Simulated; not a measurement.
# KF (Fm-3m): V_F, q = −1

One charge state (−1) of a vacancy in KF (Fm-3m), run in a cell of 54 host atoms with 1 F taken out.

Main program and level: unnamed code; plane-wave PAW DFT, PBEsol and HSE06; relaxation and single points of a defect supercell at fixed charge in a uniform background.

### 1. Starting point

The cell holds 53 atoms: 27 K and 26 F. Its edges and angles: a = 11.262 Å, b = 11.262 Å, c = 11.262 Å, α = 60.0°, β = 60.0°, γ = 60.0°. It derives from KF (space group Fm-3m). Nearest the centre at fractional (0.500, 0.500, 0.500): K28 at 2.65 Å, K32 at 2.65 Å, K44 at 2.65 Å, K34 at 2.65 Å, K50 at 2.65 Å, K46 at 2.65 Å, F12 at 3.75 Å, F24 at 3.75 Å. The cell carries charge −1.

Structure file:

```xyz
53
Lattice="0.0000 7.9632 7.9632 7.9632 0.0000 7.9632 7.9632 7.9632 0.0000" Properties=species:S:1:pos:R:3 pbc="T T T"
K     0.0000    0.0000    0.0000
F     2.6544    2.6544    2.6544
K     2.6544    2.6544    0.0000
F     5.3088    5.3088    2.6544
K     5.3088    5.3088    0.0000
F     7.9632    7.9632    2.6544
K     2.6544    0.0000    2.6544
F     5.3088    2.6544    5.3088
K     5.3088    2.6544    2.6544
F     7.9632    5.3088    5.3088
K     7.9632    5.3088    2.6544
F    10.6177    7.9632    5.3088
K     5.3088    0.0000    5.3088
F     7.9632    2.6544    7.9632
K     7.9632    2.6544    5.3088
F    10.6177    5.3088    7.9632
K    10.6177    5.3088    5.3088
F    13.2721    7.9632    7.9632
K     0.0000    2.6544    2.6544
F     2.6544    5.3088    5.3088
K     2.6544    5.3088    2.6544
F     5.3088    7.9632    5.3088
K     5.3088    7.9632    2.6544
F     7.9632   10.6177    5.3088
K     2.6544    2.6544    5.3088
F     5.3088    5.3088    7.9632
K     5.3088    5.3088    5.3088
K     7.9632    7.9632    5.3088
F    10.6177   10.6177    7.9632
K     5.3088    2.6544    7.9632
F     7.9632    5.3088   10.6177
K     7.9632    5.3088    7.9632
F    10.6177    7.9632   10.6177
K    10.6177    7.9632    7.9632
F    13.2721   10.6177   10.6177
K     0.0000    5.3088    5.3088
F     2.6544    7.9632    7.9632
K     2.6544    7.9632    5.3088
F     5.3088   10.6177    7.9632
K     5.3088   10.6177    5.3088
F     7.9632   13.2721    7.9632
K     2.6544    5.3088    7.9632
F     5.3088    7.9632   10.6177
K     5.3088    7.9632    7.9632
F     7.9632   10.6177   10.6177
K     7.9632   10.6177    7.9632
F    10.6177   13.2721   10.6177
K     5.3088    5.3088   10.6177
F     7.9632    7.9632   13.2721
K     7.9632    7.9632   10.6177
F    10.6177   10.6177   13.2721
K    10.6177   10.6177   10.6177
F    13.2721   13.2721   13.2721
```

Screening for the image-charge correction: ε∞ = 2.02, ε0 = 6.21, from a response run on this crystal (DFPT, PBEsol) at that run's own cell.

The cell's shortest repeat is 11.3 Å.

### 2. Geometry, PBEsol

Random displacements of about 0.05 Å break the site symmetry at the start, so that the relaxation can reach a distorted minimum if there is one. Forces are taken at one point at (¼, ¼, ¼). The cell holds 1 electron more than the neutral one, with a uniform background that keeps it neutral on the whole.

File qm1.relax/input.yaml:

```yaml
crystal:
  lattice:
    - [0.0, 2.6544134, 2.6544134]
    - [2.6544134, 0.0, 2.6544134]
    - [2.6544134, 2.6544134, 0.0]
  atoms:
    - { symbol: K, position: [0.0, 0.0, 0.0] }
    - { symbol: F, position: [0.5, 0.5, 0.5] }
  supercell: [3, 3, 3]
  defects: [{ vacancy: 27 }]
total_charge: -1
basis:
  ecutwfc: 420
  xc_grid: 2
hamiltonian:
  xc: pbesol
  pseudopotentials: { kind: paw, paw: { folder: soft_1 }, xc_functional: pbe }
kpoints:
  mp_grid: { grid: [1, 1, 1], shift: [0.25, 0.25, 0.25] }
scf:
  occupations: { method: fixed }
  max_iter: 60
output:
  forces: true
  charged_corrections:
    epsilon: 2.02
    static_epsilon: 6.21
    defect_position: [0.5, 0.5, 0.5]
relax:
  f_tol: 0.02
  max_steps: 60
  random_displacement: { amplitude: 0.05, seed: 7423 }
checkpoint:
  write: "../qm1.relax.run"
  compress: false
  write_wavefunctions: true
  write_every: 100000
```

Started as:

```bash
dft run input.yaml --threads 4 --pin off --max-ram 14131MiB --backend cpu --events-out ev --progress --plain --runs-dir out
```

Numbers of over 12 decimals in the logs are rounded to 6 here.

The program printed:

```text
[... repeated set-up lines and file paths are left out, and long positions are rounded to six places ...]
Engine: dft, aarch64-unknown-linux-gnu
Pseudopotentials: kind: paw
Pseudopotential: K, paw, valence charge 9, recommended cutoff 420 eV (normal), soft_1/K.paw
Pseudopotential: F, paw, valence charge 7, recommended cutoff 420 eV (normal), soft_1/F.paw
Functional definition: PBEsol
  exchange = pbesol_x
  correlation = pbesol_c
Crystal: 53 atoms, lattice volume = 1009.949 Å³
Basis set: ecut = 420 eV, 19795 PW (Γ), exchange–correlation on 160×160×160 points (8 copies of the dense FFT grid, shifted against one another)
Bands: 266, of which v1, the nominal top of the filled ones, is band 213 counted from 1 (212 counted from 0)
Symmetry: 1 space group operations
k-points: 1
Non-local potential: K, projectors of the file, l = 0: 3, l = 1: 2, l = 2: 2
Non-local potential: F, projectors of the file, l = 0: 2, l = 1: 2, l = 2: 1
PAW form: soft (Blöchl's): semilocal exchange-correlation on the pseudo side does not see the compensation charge
PAW frozen core: K, regenerated for the run's functional, and the local potential with it (the file was generated under x = pbe(κ = 0.804, μ = 0.219515), c = pbe(β = 0.066725))
PAW frozen core: F, regenerated for the run's functional, and the local potential with it (the file was generated under x = pbe(κ = 0.804, μ = 0.219515), c = pbe(β = 0.066725))
PAW one-centre angular grid: K, 110 points (default); XC on 64 Gauss nodes
PAW one-centre angular grid: F, 110 points (default); XC on 64 Gauss nodes
Initial density: superposition of atomic densities (chi_scale 0.1, normalization cell, long waves kept (reshape's long-wave potential 0.45 eV rms))
Initial wavefunctions: pseudopotential atomic-orbital guess
Functional: x = pbesol(κ = 0.804, μ = 0.123457), c = pbesol(β = 0.046)
SCF iter   1: F=—  HF=-61908.657998 eV  |F-HF|=—  |Δ(HF+E_count)|=         —  Δρ=2.29e-1  dr2=4.78e2  ethr=3.10e-3  ⟨swp⟩=6.0  Hψ=771  notcnv=0  defer=50
preconditioner: auto → Resta (q_TF=auto, 2.363 Å⁻¹)  ε∞=3.3  [insulator: Δε(μ)=1.890 eV  Ē_g=14.944 eV  n_scr=228 (ndim 8)  ℏωp=22.5 eV  f_vac=0.000  ε∞_Penn≈3.3]
SCF iter   2: F=—  HF=-61823.722622 eV  |F-HF|=—  |Δ(HF+E_count)|=    8.49e1  Δρ=1.18e-1  dr2=7.47e1  ethr=3.10e-3  ⟨swp⟩=4.0  Hψ=588  notcnv=0  defer=49
SCF iter   3: F=—  HF=-61805.238146 eV  |F-HF|=—  |Δ(HF+E_count)|=    1.85e1  Δρ=2.69e-2  dr2=6.19e0  ethr=3.10e-3  ⟨swp⟩=2.0  Hψ=474  notcnv=0  defer=49
SCF iter   4: F=—  HF=-61804.694838 eV  |F-HF|=—  |Δ(HF+E_count)|=   5.43e-1  Δρ=9.46e-3  dr2=8.43e-1  ethr=1.45e-3  ⟨swp⟩=2.0  Hψ=474  notcnv=0  defer=49
SCF iter   5: F=—  HF=-61804.630086 eV  |F-HF|=—  |Δ(HF+E_count)|=   6.48e-2  Δρ=1.75e-3  dr2=3.28e-2  ethr=1.98e-4  ⟨swp⟩=2.0  Hψ=298  notcnv=0  defer=51
SCF iter   6: F=—  HF=-61804.647244 eV  |F-HF|=—  |Δ(HF+E_count)|=   1.72e-2  Δρ=9.43e-4  dr2=6.41e-3  ethr=7.71e-6  ⟨swp⟩=4.0  Hψ=457  notcnv=0  defer=51
SCF iter   7: F=—  HF=-61804.649395 eV  |F-HF|=—  |Δ(HF+E_count)|=   2.15e-3  Δρ=4.60e-4  dr2=1.68e-3  ethr=1.50e-6  ⟨swp⟩=3.0  Hψ=405  notcnv=0  defer=51
SCF iter   8: F=—  HF=-61804.649734 eV  |F-HF|=—  |Δ(HF+E_count)|=   3.39e-4  Δρ=1.43e-4  dr2=3.20e-4  ethr=3.95e-7  ⟨swp⟩=2.0  Hψ=404  notcnv=0  defer=51
SCF iter   9: F=—  HF=-61804.649837 eV  |F-HF|=—  |Δ(HF+E_count)|=   1.04e-4  Δρ=4.88e-5  dr2=3.18e-5  ethr=7.50e-8  ⟨swp⟩=2.0  Hψ=296  notcnv=0  defer=51
SCF iter  10: F=-61804.649848 eV  HF=-61804.649849 eV  |F-HF|=6.95e-7  |Δ(HF+E_count)|=   1.13e-5  Δρ=1.18e-5  dr2=1.04e-6  ethr=2.35e-9  ⟨swp⟩=4.0  Hψ=711  notcnv=0
SCF 1 converged in 10 iterations: F = -61804.649848 eV  dr2 = 1.04e-6
  greatest PAW one-centre occupation: 0.987 electrons in one spin orbital (limit 2), on the K atom at site 33 (counted from 0), in its partial waves of l = 0
relax step   1: F+E_penalty+E_count = -61804.64984795 eV  Δ(F+E_penalty+E_count) = +0.000e0 eV  max|allowed force component| = 3.553e-1 eV/Å  Δτ_max = 0.0000 Å  (10 SCF iters, dr2 threshold 1.00e-5 eV, accepted)
[... the SCF cycles and remarks between the steps are left out from here to the last step ...]
relax step   2: F+E_penalty+E_count = -61804.86261863 eV  Δ(F+E_penalty+E_count) = -2.128e-1 eV  max|allowed force component| = 2.533e-1 eV/Å  Δτ_max = 0.1964 Å  (7 SCF iters, dr2 threshold 7.89e-6 eV, accepted)
relax step   3: F+E_penalty+E_count = -61804.92485274 eV  Δ(F+E_penalty+E_count) = -6.223e-2 eV  max|allowed force component| = 1.194e-2 eV/Å  Δτ_max = 0.0827 Å  (7 SCF iters, dr2 threshold 4.01e-6 eV, accepted)
iter 1 solved again at ethr=9.38e-11 eV; its pass at ethr=3.10e-3 eV (dr2=4.00e-7 eV) is discarded
SCF iter   1: F=—  HF=-61804.924911 eV  |F-HF|=—  |Δ(HF+E_count)|=         —  Δρ=5.84e-6  dr2=4.00e-7  ethr=9.38e-11  ⟨swp⟩=1.0  Hψ=697  notcnv=0  defer=49
SCF iter   2: F=—  HF=-61804.924853 eV  |F-HF|=—  |Δ(HF+E_count)|=   5.86e-5  Δρ=2.95e-6  dr2=1.36e-7  ethr=9.38e-11  ⟨swp⟩=2.0  Hψ=430  notcnv=0  defer=49
SCF iter   3: F=-61804.924853 eV  HF=-61804.924853 eV  |F-HF|=3.42e-8  |Δ(HF+E_count)|=   1.10e-7  Δρ=1.98e-6  dr2=5.21e-8  ethr=2.35e-11  ⟨swp⟩=4.0  Hψ=674  notcnv=0
SCF 4 converged in 3 iterations: F = -61804.924853 eV  dr2 = 5.21e-8
relax step   4: F+E_penalty+E_count = -61804.92485286 eV  Δ(F+E_penalty+E_count) = -1.161e-7 eV  max|allowed force component| = 1.196e-2 eV/Å  Δτ_max = 0.0000 Å  (3 SCF iters, accepted)
NSCF: frozen V_eff on 1 k-points
the search or the solves at the SCF's close seem to have found levels that the self-consistency loop had missed (the run counts 2). By its estimate they hold under 1e-12 electrons; where the run keeps them, the occupations were computed again with them
SCF converged after 3 iterations
Free energy (F): -61804.924853 eV
Harris-Foulkes:  -61804.924853 eV  (|F-HF|=3.42e-8)
Internal energy: -61804.924853 eV  (E = F + TS)
E sigma→0 (E₀):  -61804.924853 eV
Fermi energy:    7.055533 eV
--- Per-component energies (eV) ---
  E_band       = -3331.434114
  E_kinetic    = 12047.013236
  E_local      = -29893.990798  (includes V_loc(G=0)·N_el)
  E_nonlocal   = 2640.381051
  E_hartree    = 10794.861260
  E_xc         = -5620.575225
  E_vxc        = -7027.001303  (∫ρ·V_xc dr)
  E_paw        = -25719.820383  (= ΣΔE_a)
  E_vpaw       = -2687.574170  (= ΣTr[D̂ρ^β])
  E_aug_tail   = 0.017988  (compensation charges beyond the density's cutoff)
  E_ewald      = -26056.828394
  E_core_change = 4.016412  (= ΣΔE_core)
  E_smearing   = -0.000000  (= −TS)
  E_closure    = 0.000000  (closes the sum)
  E_deformation_potential = -12.965376  (in the stress; not in F)
  Σ components = -61804.924853   (vs F -61804.924853, Δ=0.00e0)
--- Forces (eV/Å), atoms counted from 1 ---
  atom   1  K      0.00039229    -0.00039859    -0.00134899
  atom   2  F     -0.00183505    -0.00168714    -0.00101295
  [... 9 atoms left out ...]
  atom  12  F      0.00084652     0.00584330    -0.00069020
  [... 3 atoms left out ...]
  atom  16  F      0.00240926    -0.00774116     0.00041231
  [... 11 atoms left out ...]
  atom  28  K     -0.00226669     0.00085517     0.00002241
  atom  29  F      0.00336206     0.00001548    -0.00494422
  [... 1 atom left out ...]
  atom  31  F     -0.00160136     0.00123073     0.01091704
  atom  32  K     -0.00047172     0.00328811    -0.00414399
  [... 1 atom left out ...]
  atom  34  K      0.00205266     0.00406991     0.00513315
  [... 9 atoms left out ...]
  atom  44  K      0.00263045     0.00232644     0.00112863
  [... 1 atom left out ...]
  atom  46  K     -0.00646217    -0.00262281     0.00438089
  [... 3 atoms left out ...]
  atom  50  K      0.00790118     0.00278136    -0.00390475
  [... 3 atoms left out ...]
  max |Σ_I F_I| component: 1.30e-5 eV/Å
--- Charged-cell corrections in eV (Makov–Payne, q = -1.000 e, ε = 6.210) ---
  F (periodic)     = -61804.924853  (uncorrected; the corrections below are reported, never added to it)
  E_corr1          = +0.333762  (monopole, q²α_M/2εL)
  F Makov-Payne    = -61804.591091  (F + E_corr1; no measured alignment; for a localised charge, not one spread in a band: unchecked)
  no potential alignment in this run, which stands beside a crystal: run the host's input off dft write-host-input, and read the two finished runs by dft place-levels (neither reads a slab, a wire or a sheet, whose cell leaves a vacuum)
--- Band table (eV) ---
  k-point 0: bands = ["-24.5056", "-24.4611", "-24.4413", "-24.4402", [... 258 left out ...] "11.7798", "11.8439", "11.8452", "11.9133"]
--- Relaxed structure (4 steps of the walk, 4 accepted, 0 SCFs on fresh bases) ---
  F+E_penalty+E_count = -61804.92485286 eV   max|allowed force component| = 1.196e-2 eV/Å
  atoms:
    - { symbol: K, position: [0.000640, 0.000850, -0.000325] }
    - { symbol: F, position: [0.167159, 0.167314, 0.166037] }
    [... 9 atoms left out ...]
    - { symbol: F, position: [0.161998, 0.500881, 0.837936] }
    [... 3 atoms left out ...]
    - { symbol: F, position: [0.162591, 0.838633, 0.499863] }
    [... 11 atoms left out ...]
    - { symbol: K, position: [0.328701, 0.329118, 0.671418] }
    - { symbol: F, position: [0.500939, 0.500786, 0.837846] }
    [... 1 atom left out ...]
    - { symbol: F, position: [0.500172, 0.838816, 0.161577] }
    - { symbol: K, position: [0.328839, 0.672673, 0.327741] }
    [... 1 atom left out ...]
    - { symbol: K, position: [0.328600, 0.672533, 0.671302] }
    [... 9 atoms left out ...]
    - { symbol: K, position: [0.672175, 0.329049, 0.328125] }
    [... 1 atom left out ...]
    - { symbol: K, position: [0.672252, 0.328902, 0.671752] }
    [... 3 atoms left out ...]
    - { symbol: K, position: [0.672457, 0.672480, 0.327568] }
    [... 3 atoms left out ...]
```

Run time: 48 s. Hardware: 4 threads of Arm Neoverse V1, shared host; peak memory 1.7 GiB; 3.1 min of CPU time.

Relaxation path:

```
step  energy less that of the first step (eV)  largest force component (eV/Å)
   1                                   0.0000                          0.3553
   2                                  -0.2128                          0.2533
   3                                  -0.2750                          0.0119
   4                                  -0.2750                          0.0120
```

The atoms that moved most (Å, from the sites as typed, ahead of the random displacement, the mean shift of all atoms taken out):

```
atom      dx      dy      dz  length
 K46   0.002   0.083  -0.001   0.083
 K32   0.000  -0.083   0.001   0.083
 K50  -0.003  -0.002   0.082   0.082
 K28   0.001  -0.001  -0.081   0.081
 K34   0.080  -0.003  -0.002   0.081
 K44  -0.079   0.000  -0.001   0.079
 F33   0.044  -0.001   0.040   0.059
 F10  -0.004  -0.038  -0.044   0.058
```

The largest force component ends at 0.0120 eV/Å, within the tolerance of 0.02 eV/Å. The energy fell by 0.28 eV, counted from the randomly displaced start.

Neighbours of the ideal centre at the end:

```
atom  distance (Å)
 K28         2.725
 K44         2.730
 K32         2.735
 K34         2.738
 K46         2.739
 K50         2.747
 F22         3.798
 F10         3.803
 F26         3.803
 F24         3.804
 F12         3.806
 F16         3.807
 F39         3.809
 F43         3.811
 F31         3.813
 F29         3.814
```

(Part 1 of 2 ends here.)

[Logs are printed without paths, hosts, clocks, repeated set-up lines and the standing remarks that a program may print on its own settings, such as how far it seeks lower states.]

[Hosts, paths, dates, database ids (printed as entryN), source tags and the programs' standing remarks are cut or masked in the printed files.]

[A defect's name tells the site on which it was built; relaxed atoms can leave that site.]

[For some hosts the program warned that the k-mesh of the response run may be too coarse for force constants and the static dielectric constant; such warnings are not shown here.]
